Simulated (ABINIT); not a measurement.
# WS2 (Tungstenite): G0W0 with ABINIT, start to end, part 3 of 3

How does a plane-wave GW calculation on WS2 (Tungstenite) run from the first input to the gap?

ABINIT 10.8.3; LDA and many-body steps on it, plane waves. Known limits of the many-body steps: not at the basis limit; no spin-orbit coupling.

So far. Step 4 (Empty states on the mesh, 4×4×4 mesh, 82 bands): On this mesh the gap is 1.296 eV. The earlier step found 1.096 eV, so this mesh misses an edge. Step 5 (Screening, 4×4×4 mesh, 74 bands, screening to 122.5 eV): Local fields lower ε∞ by 14 %.

**6. Self-energy, 4×4×4 mesh, 74 bands, screening to 122.5 eV**

The self-energy is evaluated for the states that the input lists, and the levels follow from it, in one-shot runs by the linearised quasiparticle equation.

This step: G0W0 on LDA, plane waves, norm-conserving pseudopotentials.

The input, run.abi:

```
acell 3*1.0 Angstrom
rprim 
  1.579000000014 0.911636075086 6.163333333296
  -1.579000000014 0.911636075086 6.163333333296
  0.000000000000 -1.823272150090 6.163333333308
ntypat 2
znucl 74 16
natom 3
typat 1 2 2
xred 
  0.000000000000 0.000000000000 0.000000000000
  0.249700000000 0.249700000000 0.249700000000
  0.419000000000 0.419000000000 0.419000000000
pp_dirpath "pseudos"
pseudos "W.upf, S.upf"
ecut 29
ngkpt 4 4 4
nshiftk 1
shiftk 0 0 0
kptopt 1
chksymbreak 0
istwfk *1
occopt 1
irdwfk 1
optdriver 4
nband 74
gwcalctyp 0
ecutsigx 29
symsigma 1
nkptgw 5
kptgw 
  0.5000000000 0.5000000000 0.5000000000
  0.2500000000 0.0000000000 0.0000000000
  0.0000000000 0.0000000000 0.0000000000
  0.5000000000 0.0000000000 0.0000000000
  0.5000000000 0.5000000000 0.0000000000
bdgw 
  11 15
  12 15
  12 15
  12 15
  12 15
ecuteps 4.5
irdscr 1
ppmodel 1
indata_prefix "in"
outdata_prefix "out"
tmpdata_prefix "tmp"
```

The run is started by

```console
$ OMP_NUM_THREADS=1 mpirun -n 4 abinit run.abi > log
```

Numbers of over 12 decimals in the logs are rounded to 6 here.

The log of the run:

```text
.Version 10.8.3 of ABINIT. v10.8.2 released Aug 2026.

 Symmetries : space group R3 m (#160); Bravais hR (rhombohedral)
[... echo of the input left out ...]
== DATASET  1 ==================================================================
-   mpi_nproc: 4, omp_nthreads: 1 (-1 if OMP is not activated)

--- !DatasetInfo
iteration_state: {dtset: 1, }
dimensions: {natom: 3, nkpt: 13, mband: 74, nsppol: 1, nspinor: 1, nspden: 1, mpw: 2699, }
cutoff_energies: {ecut:  29.0, pawecutdg:  -1.0, }
electrons: {nelect:   2.60000000E+01, charge:   0.00000000E+00, occopt:   1.00000000E+00, tsmear:   1.00000000E-02, }

 SIGMA: Calculation of the GW corrections

 Based on a program developped by R.W. Godby, V. Olevano, G. Onida, and L. Reining.
 Incorporated in ABINIT by V. Olevano, G.-M. Rignanese, and M. Torrent.
.Using double precision arithmetic ; gwpc =  8

[... cell and pseudopotentials left out ...]
--------------------------------------------------------------------------------

 ==== K-mesh for the wavefunctions ====
 Number of points in the irreducible wedge :    13
[... list of points left out ...]
 Together with  6 symmetry operations and time-reversal symmetry
 yields    64 points in the full Brillouin Zone.

 ==== Q-mesh for screening function ====
 Number of points in the irreducible wedge :    13
[... list of points left out ...]
 Together with  6 symmetry operations and time-reversal symmetry
 yields    64 points in the full Brillouin Zone.

 vcoul_init : cutoff-mode = AUXILIARY_FUNCTION
 q-points for optical limit:   1
     1)      0.000010    0.000020    0.000030
 setmesh: FFT mesh size selected  =    60x   60x   60
          total number of points  =       216000

 Number of electrons calculated from density =   26.0000; Expected =   26.0000
 average of density, n =  0.072378
 r_s =    1.4886
 omega_plasma =   25.9513 [eV]

 === KS Band Gaps ===
  >>>> For spin  1
   Minimum direct gap =   2.2809 [eV], located at k-point      :   0.5000  0.5000  0.5000
   Fundamental gap    =   1.2960 [eV], Top of valence bands at :   0.5000  0.5000  0.5000
                                       Bottom of conduction at :   0.2500  0.0000  0.0000
 SIGMA fundamental parameters:
 PLASMON POLE MODEL  1
 number of plane-waves for SigmaX                 2699
 number of plane-waves for SigmaC and W            149
 number of plane-waves for wavefunctions          2699
 number of bands                                    74
 number of independent spin polarizations            1
 number of spinorial components                      1
 number of k-points in IBZ                          13
 number of q-points in IBZ                          13
 number of symmetry operations                       6
 number of k-points in BZ                           64
 number of q-points in BZ                           64
 number of frequencies for dSigma/dE                 9
 frequency step for dSigma/dE [eV]                0.25
 number of omega for Sigma on real axis              0
 max omega for Sigma on real axis  [eV]           0.00
 zcut for avoiding poles [eV]                     0.10

 EPSILON^-1 parameters (SCR file):
 dimension of the eps^-1 matrix on file            149
 dimension of the eps^-1 matrix used               149
 number of plane-waves for wavefunctions          2699
 number of bands                                    74
 number of q-points in IBZ                          13
 number of frequencies                               2
 number of real frequencies                          1
 number of imag frequencies                          1

 matrix elements of self-energy operator (all in [eV])

 Perturbative Calculation

--- !SelfEnergy_ee
iteration_state: {dtset: 1, }
kpoint     : [   0.500,    0.500,    0.500, ]
spin       : 1
KS_gap     :    2.281
QP_gap     :    2.825
Delta_QP_KS:    0.544
data: !SigmaeeData |
     Band     E0 <VxcDFT>   SigX SigC(E0)      Z dSigC/dE  Sig(E)    E-E0       E
       11   7.055 -15.514 -17.620   2.046   0.785  -0.274 -15.561  -0.047   7.008
       12   7.055 -15.514 -17.620   2.046   0.785  -0.274 -15.561  -0.047   7.008
       13   9.318 -15.611 -16.370   0.950   0.787  -0.270 -15.461   0.150   9.469
       14  11.599 -15.140 -10.508  -3.750   0.788  -0.269 -14.445   0.695  12.294
       15  11.599 -15.140 -10.508  -3.750   0.788  -0.269 -14.445   0.695  12.294

--- !SelfEnergy_ee
iteration_state: {dtset: 1, }
kpoint     : [   0.250,    0.000,    0.000, ]
spin       : 1
KS_gap     :    2.911
QP_gap     :    3.598
Delta_QP_KS:    0.687
data: !SigmaeeData |
     Band     E0 <VxcDFT>   SigX SigC(E0)      Z dSigC/dE  Sig(E)    E-E0       E
       12   7.406 -13.781 -16.480   2.231   0.783  -0.277 -14.148  -0.367   7.038
       13   7.703 -14.735 -16.447   1.723   0.786  -0.272 -14.726   0.009   7.712
       14  10.614 -14.540 -10.195  -3.470   0.795  -0.258 -13.844   0.696  11.310
       15  11.311 -15.701 -11.082  -3.643   0.786  -0.272 -14.934   0.768  12.079

--- !SelfEnergy_ee
iteration_state: {dtset: 1, }
kpoint     : [   0.000,    0.000,    0.000, ]
spin       : 1
KS_gap     :    3.409
QP_gap     :    4.097
Delta_QP_KS:    0.688
data: !SigmaeeData |
     Band     E0 <VxcDFT>   SigX SigC(E0)      Z dSigC/dE  Sig(E)    E-E0       E
       12   7.773 -13.759 -16.448   2.177   0.784  -0.275 -14.160  -0.401   7.372
[...]
--- !SelfEnergy_ee
iteration_state: {dtset: 1, }
kpoint     : [   0.500,    0.000,    0.000, ]
spin       : 1
KS_gap     :    3.973
QP_gap     :    5.255
Delta_QP_KS:    1.281
data: !SigmaeeData |
     Band     E0 <VxcDFT>   SigX SigC(E0)      Z dSigC/dE  Sig(E)    E-E0       E
[...]
15  11.856 -16.054 -10.684  -4.139   0.788  -0.270 -15.085   0.969  12.825

--- !SelfEnergy_ee
iteration_state: {dtset: 1, }
kpoint     : [   0.500,    0.500,    0.000, ]
spin       : 1
KS_gap     :    3.739
QP_gap     :    5.061
Delta_QP_KS:    1.323
data: !SigmaeeData |
     Band     E0 <VxcDFT>   SigX SigC(E0)      Z dSigC/dE  Sig(E)    E-E0       E
       12   7.327 -13.855 -16.754   2.359   0.783  -0.277 -14.278  -0.423   6.905
       13   7.785 -13.936 -15.904   1.772   0.792  -0.263 -14.091  -0.155   7.630
       14  11.524 -17.610 -11.991  -4.133   0.786  -0.273 -16.442   1.168  12.691
       15  11.970 -16.125 -10.683  -4.207   0.788  -0.269 -15.152   0.973  12.943

== END DATASET(S) ==============================================================
================================================================================

 -outvars: echo values of variables after computation  --------
           etotal      0.0000000000E+00
            nband          74
             nkpt          13
          spgroup         160
 [... the other variables as echoed above ...]

 Calculation completed.
```

Run time: 30 s. Hardware: 4 MPI ranks of Arm Neoverse V1, shared host; peak memory 1.9 GiB; 2 min of CPU time.

This step gave:

- G0W0 gap on the mesh: 1.841 eV
- starting gap on the mesh: 1.296 eV
- k of the valence top: 0.5, 0.5, 0.5
- k of the conduction bottom: 0.25, 0, 0
- Z at the valence top: 0.787
- Z at the conduction bottom: 0.795
- least direct G0W0 gap on the computed points: 2.825 eV

The gap on the mesh goes from 1.30 eV to 1.84 eV, a correction of +0.55 eV. The start differs from the 1.10 eV found before because the two sample other k points.

Limits: finite bands, cutoff and mesh; no spin-orbit coupling. v1 is the top filled band, c1 the lowest empty one. Levels before and after the correction, in eV, zero at the valence-band top of each column:

|  | conduction bottom | valence top |
| --- | --- | --- |
| Kohn-Sham | 1.30 | 0.00 |
| G0W0 | 1.84 | 0.00 |

|  | level | energy (eV) |
| --- | --- | --- |
| Kohn-Sham | (0.5 0.5 0.5) v3-v2 | -2.264 |
| Kohn-Sham | (0.5 0.5 0.5) v1 | 0.000 |
| Kohn-Sham | (0.5 0.5 0.5) c1-c2 | 2.281 |
| Kohn-Sham | (0.25 0 0) v2 | -1.913 |
| Kohn-Sham | (0.25 0 0) v1 | -1.615 |
| Kohn-Sham | (0.25 0 0) c1 | 1.296 |
| Kohn-Sham | (0.25 0 0) c2 | 1.993 |
| G0W0 | (0.5 0.5 0.5) v3-v2 | -2.461 |
| G0W0 | (0.5 0.5 0.5) v1 | 0.000 |
| G0W0 | (0.5 0.5 0.5) c1-c2 | 2.825 |
| G0W0 | (0.25 0 0) v2 | -2.431 |
| G0W0 | (0.25 0 0) v1 | -1.757 |
| G0W0 | (0.25 0 0) c1 | 1.841 |
| G0W0 | (0.25 0 0) c2 | 2.610 |

**7. Where the time went**

Times are wall times on 4 MPI ranks of Arm Neoverse V1, shared host, good to a factor of about two.

| step | time | share | memory (GiB) |
| --- | --- | --- | --- |
| ground state | 86 s | 22 % | 0.46 |
| bands along the symmetry lines | 33 s | 8 % | 0.36 |
| empty states on the mesh | 89 s | 23 % | 1.8 |
| screening | 2.6 min | 39 % | 2.5 |
| self-energy | 30 s | 8 % | 1.9 |

**8. Summary of results**

```yaml
lda_gap: 0.94 eV, indirect
g0w0_gap_on_the_mesh: 1.84 eV
g0w0_gap_over_the_zone_rigid_shift: 1.49 eV
gw_settings: 4×4×4 mesh, 74 bands, screening to 122.5 eV, Godby-Needs plasmon pole
known_limits: not at the basis limit; no spin-orbit coupling
```

In words: G0W0 moves the gap on the mesh from 1.30 eV to 1.84 eV (+0.55 eV), with Z of 0.79 and 0.80 at the edges. The mesh misses the band edges by 0.35 eV in all; a rigid shift gives 1.49 eV for the zone. Local fields lower the RPA ε∞ on this mesh from 11.99 to 10.37. The dearest step here is «screening». Bands and cutoff are finite, so the gap is not at the basis limit. The miss can reach some tenths of an eV and take either sign; the mesh is an error of its own. A denser mesh or path gives a starting gap of 0.94 eV: the GW mesh misses a band edge, so its gaps are not the fundamental one. The many-body steps are scalar-relativistic: spin-orbit coupling is not in them.

[Paths, hosts, dates, memory and timing lines, banners, echoed tables and standing remarks are left out of the program output.]

[Logs are printed without paths, hosts, clocks, repeated set-up lines and the standing remarks that a program may print on its own settings, such as how far it seeks lower states.]

[Runs of the session that timed out or met a known fault of the program may be left out.]

[Hosts, paths, dates, database ids (printed as entryN), source tags and the programs' standing remarks are cut or masked in the printed files.]

[G0W0 gaps are taken among the corrected bands and points alone; a level outside them can change the order at an edge.]

[Where the unnamed code stands beside ABINIT at settings called matched, ABINIT's density can come from a denser mesh and the files from another edition; pairs whose starting gaps differed by over 0.03 eV were left out, so agreement reads better than it is.]
